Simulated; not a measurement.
**FeCo (Pm-3m): the Drude term of Re ε in the infrared**

Re ε of FeCo (Pm-3m) at low photon energies is read from one computed spectrum; the carriers' damping was typed as γ = 0.05 eV.

It takes space group Pm-3m (No. 221, cubic). The conventional cell has a = 2.857 Å, b = 2.857 Å, c = 2.857 Å, α = 90.00°, β = 90.00°, γ = 90.00°. Co on site a is surrounded by 8 Fe at 2.47 Å. Around Fe on site b lie 8 Co at 2.47 Å.

Method: PBE, independent particles, k-mesh 12×12×12 with interpolation inside its cells, Gaussian parameter 0.1 eV.

Launch of the response step: `dft run input.yaml --threads 4 --pin off --max-ram 8192MiB --backend cpu --events-out ev --progress --plain --runs-dir out`. The run took 1.8 min, on 4 threads of Intel(R) Xeon(R) Processor @ 2.50GHz (Skylake/Cascade Lake), with other jobs on the host.

| photon energy E (eV) | wavelength (µm) | Re ε |
| --- | --- | --- |
| 0.25 | 4.96 | -629.8 |
| 0.30 | 4.13 | ? |
| 0.35 | 3.54 | -321.7 |
| 0.40 | 3.10 | -238.9 |
| 0.50 | 2.48 | -138.4 |
| 0.60 | 2.07 | -80.8 |
| 0.70 | 1.77 | -41.2 |

A Drude term over a constant background gives Re ε = ε_b − ωp²/(E² + γ²), linear in 1/(E² + γ²).

Working, on the rows shown:

| x = 1/(E² + γ²) (eV⁻²) | y = Re ε |
| --- | --- |
| 15.3846 | -629.8 |
| 8 | -321.7 |
| 6.15385 | -238.9 |
| 3.9604 | -138.4 |
| 2.75862 | -80.8 |
| 2.03046 | -41.2 |

Means: x̄ = 6.3813, ȳ = -241.8. Σ(x − x̄)(y − ȳ) = -5330, Σ(x − x̄)² = 121.6. Slope = -5330 / 121.6 = -43.81; intercept = ȳ − slope · x̄ = 37.783. The line misses the rows shown by at most 10.

Task: What does the fit predict for the withheld row, and how well does it do?

Result: At x = 10.811 the line gives y = -435.87. The run gave -443.3, so the interpolation is off by 7.4, 1.3 % of the range in the table.

Refitted with all rows, the slope is -44.02 and the intercept 38.15. These give ωp = √(−slope) = 6.63 eV, against 6.41 eV from the program's Fermi-surface sum, and an intercept of 38.2. Taking the program's Drude term off the rows leaves 2 at the lowest energy and 42 at the highest, so the background isn't constant: interband transitions lie in or near the window, and neither fitted number can be trusted. The values come from a sum over the points of one k-mesh and carry its error, which is largest for Fermi-surface quantities.
